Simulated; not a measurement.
**HgS (Fm-3m): a soft mode frozen in**

Wanted: the energy along a soft mode of HgS (Fm-3m) and the structure at the end.

Program: an electronic-structure code. Level of theory: DFT PBEsol, scalar-relativistic, plane waves, PAW; PAW set soft_1. Results are calculated unless marked as measured.

### 1. Starting point

It takes space group Fm-3m (No. 225, cubic). Conventional cell: a = 5.452 Å, b = 5.452 Å, c = 5.452 Å, α = 90.00°, β = 90.00°, γ = 90.00°. Nearest to Hg lie 6 S at 2.73 Å. Nearest to S lie 6 Hg at 2.73 Å. Farther neighbours and most contacts between anions are not listed.

### 2. Response at finite wavevector

The cell comes from relaxations at this level that are not shown. Stability and thermal properties need the whole zone. Linear response on a 4×4×4 q mesh gives force constants as far as a supercell of that size would.

The input, input.yaml:

```yaml
crystal:
  lattice:
    - [0.0, 2.7261758284, 2.7261758284]
    - [2.7261758284, 0.0, 2.7261758284]
    - [2.7261758284, 2.7261758284, 0.0]
  atoms:
    - { symbol: Hg, position: [0.0, 0.0, 0.0] }
    - { symbol: S, position: [0.5, 0.5, 0.5] }
kpoints:
  mp_grid: { grid: [16, 16, 16] }
hamiltonian:
  xc: pbesol
  pseudopotentials: { kind: paw, paw: { folder: soft_1 }, xc_functional: pbe }
scf:
  occupations: { method: methfessel_paxton, width: 0.2 }
output:
  eigenvalues: true
phonons:
  method: dfpt
  qmesh: [4, 4, 4]
  temperatures: { t_max: 1000, t_step: 50 }
  qpath:
    path:
      - [[0.0, 0.0, 0.0], [0.5, 0.0, 0.5], [0.625, 0.25, 0.625]]
      - [[0.375, 0.375, 0.75], [0.0, 0.0, 0.0], [0.5, 0.5, 0.5], [0.5, 0.25, 0.75], [0.5, 0.0, 0.5]]
    npoints: 10
```

Launch:

```
> dft run input.yaml --threads 4 --pin off --max-ram 10240MiB --backend cpu --events-out ev --progress --plain --runs-dir out
```

Numbers of over 12 decimals in the logs are rounded to 6 here.

What it wrote:

```text
Engine: dft, aarch64-unknown-linux-gnu
Pseudopotentials: kind: paw
Pseudopotential: Hg, paw, valence charge 20, recommended cutoff 420 eV (normal), soft_1/Hg.paw
Pseudopotential: S, paw, valence charge 6, recommended cutoff 420 eV (normal), soft_1/S.paw
Functional definition: PBEsol
  exchange = pbesol_x
  correlation = pbesol_c
Crystal: 2 atoms, lattice volume = 40.522 Å³
Basis set: ecut = 420 eV, 821 PW (Γ), exchange–correlation on 54×54×54 points (8 copies of the dense FFT grid, shifted against one another)
Bands: 17, of which v1, the nominal top of the filled ones, is band 13 counted from 1 (12 counted from 0)
Symmetry: 48 space group operations
k-points: 145 of 4096
Non-local potential: Hg, projectors of the file, l = 0: 3, l = 1: 2, l = 2: 2, l = 3: 1
Non-local potential: S, projectors of the file, l = 0: 2, l = 1: 2, l = 2: 1
PAW form: soft (Blöchl's): semilocal exchange-correlation on the pseudo side does not see the compensation charge
PAW frozen core: Hg, regenerated for the run's functional, and the local potential with it (the file was generated under x = pbe(κ = 0.804, μ = 0.219515), c = pbe(β = 0.066725))
PAW frozen core: S, regenerated for the run's functional, and the local potential with it (the file was generated under x = pbe(κ = 0.804, μ = 0.219515), c = pbe(β = 0.066725))
PAW one-centre angular grid: Hg, 590 points (default); XC on 64 Gauss nodes
PAW one-centre angular grid: S, 110 points (default); XC on 64 Gauss nodes
Initial density: superposition of atomic densities (chi_scale 0.1, normalization cell, long waves kept (reshape's long-wave potential 0.00 eV rms))
Initial wavefunctions: pseudopotential atomic-orbital guess
Functional: x = pbesol(κ = 0.804, μ = 0.123457), c = pbesol(β = 0.046)
SCF iter   1: F=—  HF=-14555.031565 eV  |F-HF|=—  |Δ(HF+E_count)|=         —  Δρ=2.23e-2  dr2=1.88e-1  ethr=3.10e-3  ⟨swp⟩=6.4  Hψ=13289  notcnv=0
preconditioner: auto → Kerker (q_TF=auto, 2.534 Å⁻¹)  [metal: Δε(μ)=0.026 eV  Ē_g=11.412 eV  σ=0.200 eV  W_gap=0.11  n_scr=14 (ndim 8)  ℏωp=24.7 eV  f_vac=0.000  D(μ)=1.02/eV (n_scr^D=8)]
SCF iter   2: F=—  HF=-14555.007898 eV  |F-HF|=—  |Δ(HF+E_count)|=   2.37e-2  S|Δr|=    0.00e0  Δρ=1.35e-2  dr2=7.39e-2  ethr=7.23e-4  ⟨swp⟩=1.0  Hψ=3625  notcnv=0
SCF iter   3: F=—  HF=-14554.990410 eV  |F-HF|=—  |Δ(HF+E_count)|=   1.75e-2  S|Δr|=    0.00e0  Δρ=2.67e-3  dr2=1.64e-3  ethr=2.84e-4  ⟨swp⟩=2.2  Hψ=3197  notcnv=0
SCF iter   4: F=—  HF=-14554.990862 eV  |F-HF|=—  |Δ(HF+E_count)|=   4.53e-4  S|Δr|=    0.00e0  Δρ=6.85e-4  dr2=1.31e-4  ethr=6.32e-6  ⟨swp⟩=2.5  Hψ=5269  notcnv=0
SCF iter   5: F=—  HF=-14554.990890 eV  |F-HF|=—  |Δ(HF+E_count)|=   2.82e-5  S|Δr|=    0.00e0  Δρ=8.56e-5  dr2=2.00e-6  ethr=5.04e-7  ⟨swp⟩=2.3  Hψ=3778  notcnv=0
SCF iter   6: F=—  HF=-14554.990890 eV  |F-HF|=—  |Δ(HF+E_count)|=   1.65e-7  S|Δr|=    0.00e0  Δρ=1.60e-5  dr2=5.50e-8  ethr=7.70e-9  ⟨swp⟩=2.3  Hψ=3842  notcnv=0
SCF iter   7: F=—  HF=-14554.990890 eV  |F-HF|=—  |Δ(HF+E_count)|=   8.25e-8  S|Δr|=    0.00e0  Δρ=3.43e-6  dr2=5.42e-9  ethr=2.12e-10  ⟨swp⟩=2.0  Hψ=3825  notcnv=0
SCF iter   8: F=—  HF=-14554.990890 eV  |F-HF|=—  |Δ(HF+E_count)|=   2.04e-9  S|Δr|=    0.00e0  Δρ=8.19e-7  dr2=3.03e-10  ethr=2.08e-11  ⟨swp⟩=2.1  Hψ=3636  notcnv=0
SCF iter   9: F=—  HF=-14554.990890 eV  |F-HF|=—  |Δ(HF+E_count)|=  3.46e-10  S|Δr|=    0.00e0  Δρ=1.40e-7  dr2=1.05e-11  ethr=1.16e-12  ⟨swp⟩=2.0  Hψ=3686  notcnv=0
SCF iter  10: F=-14554.990890 eV  HF=-14554.990890 eV  |F-HF|=3.64e-12  |Δ(HF+E_count)|=  3.64e-12  S|Δr|=    0.00e0  Δρ=2.43e-8  dr2=1.79e-13  ethr=1.00e-12  ⟨swp⟩=5.8  Hψ=9666  notcnv=0
SCF 1 converged in 10 iterations: F = -14554.990890 eV  dr2 = 1.79e-13
  greatest PAW one-centre occupation: 1.000 electrons in one spin orbital (limit 2), on the Hg atom at site 0 (counted from 0), in its partial waves of l = 0
Initial density: read from a saved state, or passed on in memory by an earlier SCF of this step, an earlier step, the calling program or the single point that the run made first
iter 1 solved again at ethr=7.04e-8 eV; its pass at ethr=3.10e-3 eV (dr2=1.83e-5 eV) is discarded
SCF iter   1: F=—  HF=-14554.990884 eV  |F-HF|=—  |Δ(HF+E_count)|=         —  Δρ=4.13e-7  dr2=6.85e-11  ethr=7.04e-8  ⟨swp⟩=4.0  Hψ=21008  notcnv=0
eigensolver tolerance schedule: the retry pair's looser diagonalisation over-reported the residual by 267190.49 of it (diagonalisation noise at an unbounded share of the residual, at the tolerance the schedule requests for it); recorded, not acted on — ethr = c·dr2/N_el stays at c = 1.0e-1
preconditioner: auto → Kerker (q_TF=auto, 2.534 Å⁻¹)  [metal: Δε(μ)=0.013 eV  Ē_g=11.531 eV  σ=0.200 eV  W_gap=0.06  n_scr=14 (ndim 8)  ℏωp=24.7 eV  f_vac=0.004  D(μ)=1.14/eV (n_scr^D=8)]
SCF iter   2: F=—  HF=-14554.990890 eV  |F-HF|=—  |Δ(HF+E_count)|=   6.29e-6  S|Δr|=    0.00e0  Δρ=2.46e-7  dr2=2.30e-11  ethr=1.00e-12  ⟨swp⟩=4.0  Hψ=6633  notcnv=0
SCF iter   3: F=-14554.990890 eV  HF=-14554.990890 eV  |F-HF|=1.64e-11  |Δ(HF+E_count)|=  3.64e-12  S|Δr|=    0.00e0  Δρ=1.53e-7  dr2=8.94e-12  ethr=1.00e-12  ⟨swp⟩=3.7  Hψ=7113  notcnv=0
SCF 2 converged in 3 iterations: F = -14554.990890 eV  dr2 = 8.94e-12
phonons: the bands overlap, so this run is a metal and interpolates without the dipole-dipole term. If the crystal is really an insulator or semiconductor, its LO-TO splitting is missing
NSCF: frozen V_eff on 145 k-points
NSCF: frozen V_eff on 349 k-points
DFPT response loops at q = (0, 0, 0) (fractional): preconditioner auto → Kerker (q_TF=auto, 2.534 Å⁻¹) (partly filled bands, converged f_vac=0.004); β = 1.00, the filter's whole step (`scf.mixing.beta` (0.50) is not read by the response loops under this deck's `scf.mixing.preconditioner`; to damp them name `kerker` or `kerker_dos`, under which they read `scf.mixing.beta`, and type it under 1.00, their step now; both keys bind the ground state too); Broyden in place of MSR1
NSCF: frozen V_eff on 4352 k-points
DFPT response loops at q = (0, 0, 0.25) (fractional): mixed as the last ones told, above
NSCF: frozen V_eff on 2196 k-points
DFPT response loops at q = (0, 0, -0.5) (fractional): mixed as the last ones told, above
NSCF: frozen V_eff on 2320 k-points
DFPT response loops at q = (0, 0.25, 0.25) (fractional): mixed as the last ones told, above
NSCF: frozen V_eff on 8192 k-points
DFPT response loops at q = (0, 0.25, -0.5) (fractional): mixed as the last ones told, above
NSCF: frozen V_eff on 4352 k-points
DFPT response loops at q = (0, 0.25, -0.25) (fractional): mixed as the last ones told, above
NSCF: frozen V_eff on 1242 k-points
DFPT response loops at q = (0, -0.5, -0.5) (fractional): mixed as the last ones told, above
NSCF: frozen V_eff on 2320 k-points
DFPT response loops at q = (0.25, -0.5, -0.25) (fractional): mixed as the last ones told, above
SCF converged after 10 iterations
Stability not checked: this state was not tested for a lower state beside it, because cold or Methfessel-Paxton smearing, or corrected tetrahedra, fill the levels in a way that the test cannot read (fill_not_monotonic; see scf.lower_state_search)
Free energy (F): -14554.990890 eV
Harris-Foulkes:  -14554.990890 eV  (|F-HF|=3.64e-12)
Internal energy: -14554.988078 eV  (E = F + TS)
E sigma→0 (E₀):  -14554.990187 eV
Entropy (-TS):   -0.002812 eV (-1.406 meV/atom)
Fermi energy:    11.406891 eV
Step filling:    the computed levels leave a gap of 0.0221 eV = 0.1 smearing widths at the electron count; against every level under it full and every level over it empty, smearing changes F+E_penalty+E_count by -0.804 meV and its σ→0 estimate by -0.101 meV
--- Per-component energies (eV) ---
  E_band       = -414.369371
  E_kinetic    = 679.449511
  E_local      = -2922.253600  (includes V_loc(G=0)·N_el)
  E_nonlocal   = 121.986868
  E_hartree    = 1251.704278
  E_xc         = -296.154485
  E_vxc        = -330.624269  (∫ρ·V_xc dr)
  E_paw        = -10405.077445  (= ΣΔE_a)
  E_vpaw       = -466.336863  (= ΣTr[D̂ρ^β])
  E_aug_tail   = 0.000442  (compensation charges beyond the density's cutoff)
  E_ewald      = -2985.034306
  E_core_change = 0.390659  (= ΣΔE_core)
  E_smearing   = -0.002812  (= −TS)
  E_closure    = 0.000000  (closes the sum)
  Σ components = -14554.990890   (vs F -14554.990890, Δ=0.00e0)
--- Band table (eV; the first three rows and the last of 145) ---
  k-point 0: bands = [... 9 lower, 4.9887, 9.9917, 9.9917, 9.9917, 10.6879, 20.9063, 20.9063, 20.9063]
  k-point 1: bands = [... 9 lower, 5.0002, 9.3642, 10.0504, 10.0504, 11.3319, 20.2396, 20.8067, 20.8067]
  k-point 2: bands = [... 9 lower, 5.0411, 8.5345, 10.2166, 10.2166, 12.2102, 19.2338, 20.3192, 20.3192]
  k-point 144: bands = [... 9 lower, 6.0091, 7.5194, 7.8172, 7.8172, 13.7635, 17.7152, 18.7043, 18.7043]
--- Phonons (Γ-DFPT): 2 representative perturbations + reference (Σ response iterations 6) ---
  ASR residual: 4.308e-6 → 0.000e0 eV/Å²; symmetrization residual: 4.472e-7 eV/Å²
  ASR residual per site (eV/Å²): 4.31e-6 2.32e-6
  Γ frequencies (cm⁻¹): 0.00 0.00 0.00 146.42 146.42 146.42
--- Phonons (arbitrary-q DFPT): 8 irreducible q on the 4×4×4 mesh ---
  q = [0.0000, 0.0000, 0.0000] (star 1, of the zone-centre solve; hermiticity 4.10e-7, symmetrization 9.91e-12): -0.00 0.00 0.00 146.42 146.42 146.42
  q = [0.0000, 0.0000, 0.2500] (star 8, 2 solved perturbations on 2176 of 4096 k-point pairs; hermiticity 1.25e-6, symmetrization 1.38e-12): -29.79 -29.79 78.17 80.88 80.88 200.21
  q = [0.0000, 0.0000, -0.5000] (star 4, 2 solved perturbations on 1098 of 4096 k-point pairs; hermiticity 1.53e-13, symmetrization 7.96e-13): -129.51 -129.51 68.91 68.91 108.21 228.39
  q = [0.0000, 0.2500, 0.2500] (star 6, 4 solved perturbations in 3616 linear systems a pass and spin channel, the states on 1160 of 4096 k-point pairs; hermiticity 1.50e-6, symmetrization 8.56e-13): 35.91 35.91 81.18 165.32 175.60 175.60
  q = [0.0000, 0.2500, -0.5000] (star 24, 4 solved perturbations in 12544 linear systems a pass and spin channel, the states on 4096 of 4096 k-point pairs; hermiticity 1.38e-6, symmetrization 2.22e-12): 53.96 64.22 83.57 129.42 175.78 226.76
  q = [0.0000, 0.2500, -0.2500] (star 12, 4 solved perturbations in 6672 linear systems a pass and spin channel, the states on 2176 of 4096 k-point pairs; hermiticity 1.23e-6, symmetrization 8.45e-13): -105.94 49.77 69.23 93.30 203.71 205.10
  q = [0.0000, -0.5000, -0.5000] (star 3, 4 solved perturbations in 1940 linear systems a pass and spin channel, the states on 621 of 4096 k-point pairs; hermiticity 1.79e-6, symmetrization 5.79e-13): 44.69 44.69 63.74 197.41 197.41 255.41
  q = [0.2500, -0.5000, -0.2500] (star 6, 4 solved perturbations in 3498 linear systems a pass and spin channel, the states on 1160 of 4096 k-point pairs; hermiticity 1.80e-6, symmetrization 8.59e-13): 57.04 57.04 79.23 130.30 229.18 229.18
  sum rule: each row above includes the acoustic sum rule's correction from the zone centre's row sums; it moved no ω² by more than (0.14 cm⁻¹)²
  mesh force constants: q→R imaginary residual 4.90e-18; ASR residual 4.308e-6 → 0.000e0 eV/Å²; symmetrization residual 2.220e-15 eV/Å²
  interpolated dispersion: 62 rows × 6 modes
  density of states and harmonic sums: on the 20×20×20 q-mesh, interpolated from the force constants of a 4×4×4 supercell (no non-analytic term)
  largest difference from the sums on the solved wave vectors: F 6.02e-2 eV, S 7.52e-5 and C_V 1.97e-5 eV/K
  zero-point energy: 0.040400 eV/cell   skipped modes (ω ≤ 0): 119, of them read as no rigid motion or as one in doubt: 116 (4.340e-1 modes/cell left out, lowest -129.51 cm⁻¹)   left out of the sums: 7.24e-2 of the cell's modes: C_V's classical limit lies that fraction below 3 k_B per atom; for a crystal, a wire or a layer, F and S can be off by more, and a phonons.interpolated_qmesh denser along its periods is the remedy for the sampling
```

The job ended after 9.9 min (4 threads of Arm Neoverse V1, shared host; peak memory 5.5 GiB; 39 min of CPU time).

In the SCF lines HF is the Harris–Foulkes energy and dr2 the Hartree energy of the density residual, in eV; the loop may stop once dr2 is under the threshold and the program's other checks hold. Hψ counts applications of the Hamiltonian.

This step gave:

| Quantity | Value |
| --- | --- |
| volume per atom | 20.26 Å³ |
| gap on the k-mesh | 0 eV |
| sum-rule residual before enforcement | 4.31e-6 eV/Å² |
| lowest frequency on the path | -129.5 cm⁻¹ |
| point group | m-3m |
| highest frequency on the path or at a solved wavevector | 255.4 cm⁻¹ |
| highest optical mode at the zone centre (no LO-TO term) | 146.4 cm⁻¹ |
| lowest optical zone-centre mode | 146.4 cm⁻¹ |
| lowest mode on the q mesh (acoustic modes at Γ apart) | -129.5 cm⁻¹ |

Frequencies (cm⁻¹) solved at each irreducible wavevector; negative means imaginary. Frequencies by wavevector, by row:

| q in reciprocal lattice units | star | mode 1 | mode 2 | mode 3 | mode 4 | mode 5 | mode 6 |
| --- | --- | --- | --- | --- | --- | --- | --- |
| 0 0 0 | 1 | 0 | 0 | 0 | 146.4 | 146.4 | 146.4 |
| 0 0 0.25 | 8 | -29.8 | -29.8 | 78.2 | 80.9 | 80.9 | 200.2 |
| 0 0 -0.5 | 4 | -129.5 | -129.5 | 68.9 | 68.9 | 108.2 | 228.4 |
| 0 0.25 0.25 | 6 | 35.9 | 35.9 | 81.2 | 165.3 | 175.6 | 175.6 |
| 0 0.25 -0.5 | 24 | 54 | 64.2 | 83.6 | 129.4 | 175.8 | 226.8 |
| 0 0.25 -0.25 | 12 | -105.9 | 49.8 | 69.2 | 93.3 | 203.7 | 205.1 |
| 0 -0.5 -0.5 | 3 | 44.7 | 44.7 | 63.7 | 197.4 | 197.4 | 255.4 |
| 0.25 -0.5 -0.25 | 6 | 57 | 57 | 79.2 | 130.3 | 229.2 | 229.2 |

Interpolated from a 4×4×4 q mesh. Phonon branches along the path, in cm⁻¹:

| point | branch 1 | branch 2 | branch 3 | branch 4 | branch 5 | branch 6 |
| --- | --- | --- | --- | --- | --- | --- |
| Γ | 0 | 0 | 0 | 146 | 146 | 146 |
| halfway | 36 | 36 | 81 | 165 | 176 | 176 |
| X | 45 | 45 | 64 | 197 | 197 | 255 |
| halfway | 49 | 56 | 63 | 182 | 200 | 253 |
| U | 57 | 60 | 75 | 136 | 206 | 244 |
| jump to K | 57 | 60 | 75 | 136 | 206 | 244 |
| halfway | -98 | 42 | 67 | 86 | 178 | 191 |
| Γ | 0 | 0 | 0 | 146 | 146 | 146 |
| halfway | -30 | -30 | 78 | 81 | 81 | 200 |
| L | -130 | -130 | 69 | 69 | 108 | 228 |
| halfway | 23 | 66 | 70 | 92 | 165 | 227 |
| W | 57 | 57 | 79 | 130 | 229 | 229 |
| halfway | 50 | 62 | 65 | 168 | 207 | 249 |
| X | 45 | 45 | 64 | 197 | 197 | 255 |

The phonon branches as a text plot (rows in cm⁻¹):

```
    247 |           *******                                 *****
    231 |         **       **                  *************
    215 |        *         ****              **         *   **
    199 |       ***********  ***            *          *      ***
    183 |      **      *        **         *                  *
    167 |    ***        *        ***     **           *
    151 |******          *        *******                   **
    135 |  **             *          *   *               ***
    119 |                           *     *          *
    103 |                                  *  ********  *
     87 |      ***         ****** **        **        *****
     71 |    **   ***** *** ******         *************   *** **
     55 |   *          *********  **      *         *  *********
     39 |  * **********         **  *    *                     **
     23 | ***                     ****  ****          *
      7 |**                          ****
     -9 |
    -25 |                         **        *
    -41 |
    -57 |                   *
    -73 |                        *           *       *
    -89 |                                     *    **
   -105 |                    ****
   -121 |                                      *****
         Γ           X  U|K            Γ         L        W     X
```

Symmetry leaves 8 wavevectors to solve. The lowest mode among them, the acoustic zeros apart, lies at q = (0, 0, -0.5) and is imaginary, 129.5i cm⁻¹, so the energy falls along it.

### 3. The mode frozen in, largest atomic shift 0 Å

The mode followed lies at q = (0, 0.25, -0.25) with frequency 105.9i cm⁻¹, one of the unstable modes though not the softest. At small amplitude the distorted cell has space group no. 62 by a symmetry search on the positions. The undistorted cell that holds it gives the zero of energy on the same k mesh.

System of this step: HgS. It takes space group Fm-3m (No. 225, cubic). The conventional cell has a = 5.452 Å, b = 5.452 Å, c = 5.452 Å, α = 90.00°, β = 90.00°, γ = 90.00°. Hg has 6 S at 2.73 Å nearest. Nearest to S lie 6 Hg at 2.73 Å. Farther neighbours and most contacts between anions are not listed.

input.yaml, the sections that differ from step 2:

```yaml
crystal:
  lattice:
    - [0.0, 2.7261758284, 2.7261758284]
    - [-5.4523516568, 0.0, 0.0]
    - [0.0, -5.4523516568, 5.4523516568]
  atoms:
    - { symbol: Hg, position: [0.0, 1.0, 1.0] }
    - { symbol: Hg, position: [0.0, 0.0, 0.5] }
    - { symbol: Hg, position: [0.5, 0.5, 0.25] }
    - { symbol: Hg, position: [0.5, 0.5, 0.75] }
    - { symbol: S, position: [0.0, 0.5, 0.0] }
    - { symbol: S, position: [0.0, 0.5, 0.5] }
    - { symbol: S, position: [0.5, 0.0, 0.25] }
    - { symbol: S, position: [0.5, 0.0, 0.75] }
kpoints:
  mp_grid: { grid: [10, 8, 6] }
output:
  forces: true
  stress: true
  eigenvalues: true
# hamiltonian, scf: as in step 2
# phonons: removed
```

What it wrote:

```text
[...]
Crystal: 8 atoms, lattice volume = 162.088 Å³
Basis set: ecut = 420 eV, 3195 PW (Γ), exchange–correlation on 54×80×108 points (8 copies of the dense FFT grid, shifted against one another)
Bands: 63, of which v1, the nominal top of the filled ones, is band 52 counted from 1 (51 counted from 0)
Symmetry: 32 space group operations
[...]
k-points: 120 of 480
[...]
k-point 0: bands = [... 48 lower, 9.9888, 9.9894, 9.9904, 10.6873, 11.4115, 11.4115, 14.8251, 14.8251, ... 7 higher]
  k-point 1: bands = [... 48 lower, 9.9650, 10.1041, 10.2714, 10.9985, 11.4221, 11.4989, 13.9808, 15.1002, ... 7 higher]
  k-point 2: bands = [... 48 lower, 9.8873, 10.3986, 10.4167, 11.2560, 11.2600, 12.4297, 13.1263, 14.3322, ... 7 higher]
  k-point 119: bands = [... 48 lower, 10.3041, 10.3041, 10.3041, 10.3041, 14.2278, 14.2278, 14.2278, 14.2278, ... 7 higher]
[key lines of the parts left out:]
SCF converged after 7 iterations
Free energy (F): -58219.977631 eV
Fermi energy:    11.420996 eV
P = ⅓ Tr σ = -0.0449 GPa (-0.449 kbar)
```

Wall time 17 s (4 threads); peak memory 1 GiB.

Numbers from this step:

| Quantity | Value |
| --- | --- |
| pressure | -0.04488 GPa |
| energy from the undistorted cell | 0 meV/atom |

The run ends at a pressure of -0.04 GPa.

(Part 1 of 2 ends here.)

[Logs are printed without paths, hosts, clocks, repeated set-up lines and the standing remarks that a program may print on its own settings, such as how far it seeks lower states.]

[Hosts, paths, dates, database ids (printed as entryN), source tags and the programs' standing remarks are cut or masked in the printed files.]
